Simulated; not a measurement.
# The substitutional impurity Cu_Ca in CaO (Fm-3m) at charge +1, part 2 of 2

How does the lattice of CaO (Fm-3m) respond to Cu_Ca at charge +1, and which states lie at the filling edge? The model is a cell of 54 host atoms with 1 Ca taken out and 1 Cu put in.

Plane-wave PAW DFT, r2SCAN; relaxation and single points of a defect supercell at fixed charge in a uniform background.

So far: Set-up; Geometry, r2SCAN.

### Step 3. Levels and charges at this geometry

Level of this step: plane-wave PAW DFT, r2SCAN; single point of a charged defect supercell on the structure relaxed with r2SCAN; PAW set soft_1.

Defect states can disperse in a cell of this size, so the energy is taken again at a 2×2×2 shifted mesh, on the relaxed structure. This run also reports how far each state near the gap is spread, and the spin density at the nuclei.

The sampling is now a 2×2×2 shifted mesh.

File qp1_M2.point/input.yaml:

```yaml
crystal:
  checkpoint: "../qp1_M2.relax.run"
  host: checkpoint
total_charge: 1
basis:
  ecutwfc: 500
  xc_grid: 2
hamiltonian:
  xc: r2scan
  pseudopotentials: { kind: paw, paw: { folder: soft_1 } }
kpoints:
  mp_grid: { grid: [2, 2, 2], shift: [0.5, 0.5, 0.5] }
magnetization:
  spin_polarized: true
  initial_magnetization: 2
  spin_locking: { lock_magnetization: hard }
scf:
  occupations: { method: fermi_dirac, width: 0.01 }
  max_iter: 100
output:
  forces: true
  eigenvalues: true
  charged_corrections:
    epsilon: 3.85
    static_epsilon: 16.67
    defect_position: [0.666667, 0.666667, 0.333333]
  eigenstates: { localisation: true }
  populations: true
  efg: {}
checkpoint:
  read: "../qp1_M2.relax.run"
  write: "../qp1_M2.point.run"
  compress: false
  write_wavefunctions: false
  write_every: 100000
```

The run is started by

```console
dft run input.yaml --threads 8 --pin off --max-ram 15073MiB --backend cpu --events-out ev --progress --plain --runs-dir out
```

Numbers of over 12 decimals in the logs are rounded to 6 here.

Output:

```text
[...]
crystal.checkpoint: the structure is that of <dir>, a `relax` run, at its step 6: its result, under r2scan at a charge of 1 e; 54 atoms read, 1 with a starting moment; crystal.structure_sha256 for this input is
[...]
Crystal: 54 atoms, lattice volume = 744.345 Å³
Basis set: ecut = 500 eV, 18883 PW (Γ), exchange–correlation on 150×150×150 points (8 copies of the dense FFT grid, shifted against one another)
Bands: 275, of which v1, the nominal top of the filled ones, is band 220 counted from 1 (219 counted from 0)
Symmetry: 1 space group operations
[...]
k-points: 4 of 8 (time reversal used)
[...]
Stability of the state it starts from, as read at its close in the collinear treatment: not read, because the mixer in use, unlike msr1, does not test its closes by its own steps (another_mixer); its run was given moments
Starting moments: Σ|m| = 2 μB on 1 of 54 sites; this step starts from the density that it was given
[...]
SCF iter   8: F=-69452.116570 eV  HF=-69452.116570 eV  |F-HF|=4.37e-10  |Δ(HF+E_count)|=   2.67e-7  Δρ=2.03e-6 (↑1.73e-6 ↓2.03e-6)  dr2=5.95e-8  dr2_τ=1.19e-9  dr2_m=1.79e-9  M=2.000 μB ∫|m|=2.312 μB  ethr=2.27e-11  ⟨swp⟩=15.6  Hψ=13604  notcnv=0
SCF 1 converged in 8 iterations: F = -69452.116570 eV  dr2 = 5.95e-8
[...]
this state was not tested for a lower state beside it, because the mixer in use, unlike msr1, does not test its closes by its own steps (another_mixer; see scf.mixing.algorithm and scf.lower_state_search)
SCF converged after 8 iterations
Magnetization: 2.0000 μB (221.0000 up, 219.0000 down)
Absolute magnetization: 2.3097 μB (∫|ρ↑−ρ↓|, with the PAW one-centre terms)
[...]
Per-site moments (μB) at R_I (Å): [(0.00242594, 0.982785), (0.00170011, 0.984932), (-4.441935607983232e-5, 0.989923), [... 51 left out ...]
Free energy (F): -69452.116570 eV
[...]
Internal energy: -69452.116570 eV  (E = F + TS)
E sigma→0 (E₀):  -69452.116570 eV
Fermi energy:    7.820934 (↑ 9.596418, ↓ 7.820598) eV
[...]
--- Forces (eV/Å), atoms counted from 1 ---
  atom   1  Ca    -0.00227123    -0.00006562     0.00249362
  atom   2  O      0.00066729     0.00347175    -0.00158683
  [... 18 atoms left out ...]
  atom  21  Ca     0.00377610    -0.00286974    -0.00170196
  [... 6 atoms left out ...]
  atom  28  O     -0.00192889     0.00123719     0.00693585
  [... 3 atoms left out ...]
  atom  32  O     -0.00123694     0.01129055     0.00161723
  [... 1 atom left out ...]
  atom  34  O     -0.00795588    -0.00026893    -0.00124506
  atom  35  Ca     0.00233160     0.00002590    -0.00036510
  [... 3 atoms left out ...]
  atom  39  Ca     0.00034378    -0.00476453     0.00141469
  [... 4 atoms left out ...]
  atom  44  O      0.00539624     0.00056832    -0.00069908
  [... 1 atom left out ...]
  atom  46  O      0.00018458    -0.00618743    -0.00111055
  [... 3 atoms left out ...]
  atom  50  O     -0.00034706     0.00049057    -0.00669715
  atom  51  Cu    -0.00060549    -0.00188134    -0.00055198
  [... 3 atoms left out ...]
  max |Σ_I F_I| component: 4.13e-2 eV/Å
--- PAW observables at the nuclei: V_zz in 10²¹ V/m², potentials from the cell's mean, atoms counted from 1 ---
  [... 40 lines on atoms farther from the defect left out ...]
  atom  21  Ca V_zz =    +1.392871   η = 0.0761   by run symmetry: allowed
            electrostatic potential = -2216.667841 V   contact ρ = 41613.942880 e/Å³   contact ρ_s (e/Å³): all electrons -0.041067, valence -0.042071
  [... 12 lines on atoms farther from the defect left out ...]
  atom  28  O  V_zz =    +9.315613   η = 0.0004   by run symmetry: allowed
[...]
atom  32  O  V_zz =    +9.275540   η = 0.0003   by run symmetry: allowed
[...]
atom  34  O  V_zz =    +9.312805   η = 0.0004   by run symmetry: allowed
[...]
atom  35  Ca V_zz =    +1.402846   η = 0.0769   by run symmetry: allowed
[...]
atom  39  Ca V_zz =    +1.395785   η = 0.0877   by run symmetry: allowed
[...]
atom  44  O  V_zz =    +9.317317   η = 0.0007   by run symmetry: allowed
[...]
atom  46  O  V_zz =    +9.345407   η = 0.0004   by run symmetry: allowed
[...]
atom  50  O  V_zz =    +9.316015   η = 0.0007   by run symmetry: allowed
[...]
atom  51  Cu V_zz =    +0.033724   η = 0.2960   by run symmetry: allowed
[...]
--- Charged-cell corrections in eV (Makov–Payne, q = +1.000 e, ε = 3.850 of the electrons, 16.670 with the ions) ---
[...]
E_corr1          = +0.595995  (monopole, q²α_M/2εL)
  F Makov-Payne    = n/a  (the rows are of the electrons' constant alone; dft place-levels tells what screens the charge)
[...]
--- Band table (eV; the first three rows and the last of 8) ---
[...]
[... further k-points left out ...]
--- Löwdin populations: 54 sites ---
  site symbol       q [e]    m [muB]
     0     Ca      8.3319     0.0013
     1      O      7.3622     0.0018
  [... 18 atoms left out ...]
    20     Ca      8.3346    -0.0015
  [... 6 atoms left out ...]
    27      O      7.2272     0.2098
  [... 3 atoms left out ...]
    31      O      7.2278     0.2092
  [... 1 atom left out ...]
    33      O      7.2272     0.2098
    34     Ca      8.3346    -0.0015
  [... 3 atoms left out ...]
    38     Ca      8.3346    -0.0015
  [... 4 atoms left out ...]
    43      O      7.2272     0.2098
  [... 1 atom left out ...]
    45      O      7.2265     0.2111
  [... 3 atoms left out ...]
    49      O      7.2272     0.2098
    50     Cu     17.6975     0.7433
  [... 3 atoms left out ...]
  spilling = 0.017322 (of n_electrons = 440.000000)
```

The job ended after 2.1 min (8 threads of Arm Neoverse V2, shared host; peak memory 8.9 GiB; 14 min of CPU time).

Under r2SCAN at a 2×2×2 shifted mesh the largest force component on this structure is 0.01 eV/Å.

States next to the filling edge at the first k-point, on the run's own zero (eigenstates.tsv). The participation number counts the atoms that a state is spread over, of 54; bands count from 0.

```tsv
spin	band	energy (eV)	occupation	participation	largest share on	share
down	213	7.050	1.00	20.4	O20	0.07
down	214	7.064	1.00	22.5	O30	0.07
down	215	7.064	1.00	22.5	O20	0.08
down	216	7.179	1.00	26.6	O26	0.05
down	217	7.325	1.00	26.9	O26	0.05
down	218	7.325	1.00	26.9	O26	0.05
down	219	8.333	0.00	4.0	Cu51	0.44
down	220	8.338	0.00	4.0	Cu51	0.44
down	221	12.128	0.00	43.5	Ca7	0.04
down	222	12.128	0.00	43.5	Ca11	0.04
down	223	12.183	0.00	43.3	Ca7	0.04
up	215	7.037	1.00	19.5	O20	0.07
up	216	7.044	1.00	20.7	O52	0.08
up	217	7.045	1.00	20.7	O52	0.08
up	218	7.159	1.00	23.7	O40	0.06
up	219	7.298	1.00	24.2	O26	0.06
up	220	7.298	1.00	24.2	O26	0.06
up	221	12.124	0.00	43.4	Ca7	0.04
up	222	12.124	0.00	43.4	Ca11	0.04
up	223	12.178	0.00	43.2	Ca7	0.04
up	224	12.576	0.00	43.5	Ca7	0.03
up	225	12.608	0.00	41.6	Ca7	0.04
```

Under r2SCAN at the first k-point of a 2×2×2 shifted mesh, the highest filled state is spin down, spread over 27 of 54 atoms, and the lowest empty one, 1.01 eV above it, is spin down, spread over 4 of 54 atoms.

Valence electrons by atom (Löwdin), nearest atoms first, with the excess over far atoms of the same element, which can also hold differences between inequivalent host sites (the log counts sites from 0):

```tsv
atom	distance from the centre (Å)	electrons	excess
Cu51	0.00	17.697	-
O34	2.21	7.227	-0.134
O50	2.21	7.227	-0.134
O28	2.21	7.227	-0.134
O46	2.21	7.227	-0.135
O32	2.21	7.228	-0.134
O44	2.21	7.227	-0.134
Ca21	3.37	8.335	0.000
```

The largest moments in the atoms' spheres: Cu51 0.89, O46 0.18, O28 0.18, O34 0.18, O50 0.18, O44 0.18 μB.

Contact couplings A = (2/3) μ0 ge μB gN μN ρs / (2S h), for each element's most abundant magnetic isotope:

```tsv
atom	isotope	distance from the centre (Å)	contact spin density (e/Å³)	A (MHz)
Cu51	63Cu	0.00	-2.69	-236.6
O46	17O	2.21	0.437	-19.6
O44	17O	2.21	0.435	-19.5
O50	17O	2.21	0.435	-19.5
O28	17O	2.21	0.435	-19.5
O34	17O	2.21	0.435	-19.5
O32	17O	2.21	0.433	-19.5
O6	17O	7.19	0.0243	-1.1
Ca19	43Ca	4.81	0.0474	-1.1
Ca23	43Ca	4.81	0.0471	-1.1
```

From the caveats of place-levels on the r2SCAN run of this state at a 2×2×2 shifted mesh, each cut to its opening words:

- charge +1 (2 μB): its alignment with the host at atomic sites is doubtful: the cell is too small to show whether the defect's potential has decayed: take a larger one
- charge +1 (2 μB): flagged: stability check not made

### Step 4. Results

```yaml
charge: +1
total_moment: 2.00 μB, locked in the input
energy_gained_in_the_first_finished_relaxation_of_this_state_as_set_up: 1.15 eV, from the randomly displaced start
largest_displacement_from_the_ideal_sites: 0.19 Å
neighbours_of_cu51: O 2.21, O 2.21, O 2.21, O 2.21, O 2.21, O 2.22 Å
correction_by_place_levels_image_charge_and_alignment_r2scan: 0.09 eV
move_of_cu51_off_its_site: 0.00 Å
highest_filled_state_at_the_first_k_point: spin down, spread over 27 of 54 atoms
lowest_empty_state_at_the_first_k_point: 1.01 eV above it, spin down, spread over 4 of 54 atoms
largest_moment_in_an_atom_s_sphere: 0.89 μB on Cu51
largest_contact_hyperfine_coupling: -237 MHz (63Cu, Cu51)
```

At charge +1 the cell relaxes by 1.15 eV from its start (a figure that depends in part on that start) in its first finished relaxation; after the last one (r2SCAN) atoms stand up to 0.19 Å from the ideal sites; at the first k-point the highest filled state is spread over 27 of 54 atoms and the lowest empty one lies 1.01 eV above it. place-levels (r2SCAN) holds charge +1 at 2 μB (lowest) and 0 μB (0.30 eV over the lowest), and puts (+1/0) at 0.54 eV above the valence top, with a gap of 4.20 eV. The energy fell by 1.147 eV from the randomly displaced start; against the sites as typed, O44 ends farthest off, by 0.19 Å, once the mean shift is taken out. Against a neutral run at the same places, place-levels reads the difference in charge as narrow (1.39 Å where it is widest against the cell, wide from 1.44 Å); the carrier so read can be that of either run. What this leaves open: r2SCAN makes the gap too small and tends to spread out bound carriers.

[Logs are printed without paths, hosts, clocks, repeated set-up lines and the standing remarks that a program may print on its own settings, such as how far it seeks lower states.]

[Hosts, paths, dates, database ids (printed as entryN), source tags and the programs' standing remarks are cut or masked in the printed files.]

[A defect's name tells the site on which it was built; relaxed atoms can leave that site.]

[For some hosts the program warned that the k-mesh of the response run may be too coarse for force constants and the static dielectric constant; such warnings are not shown here.]
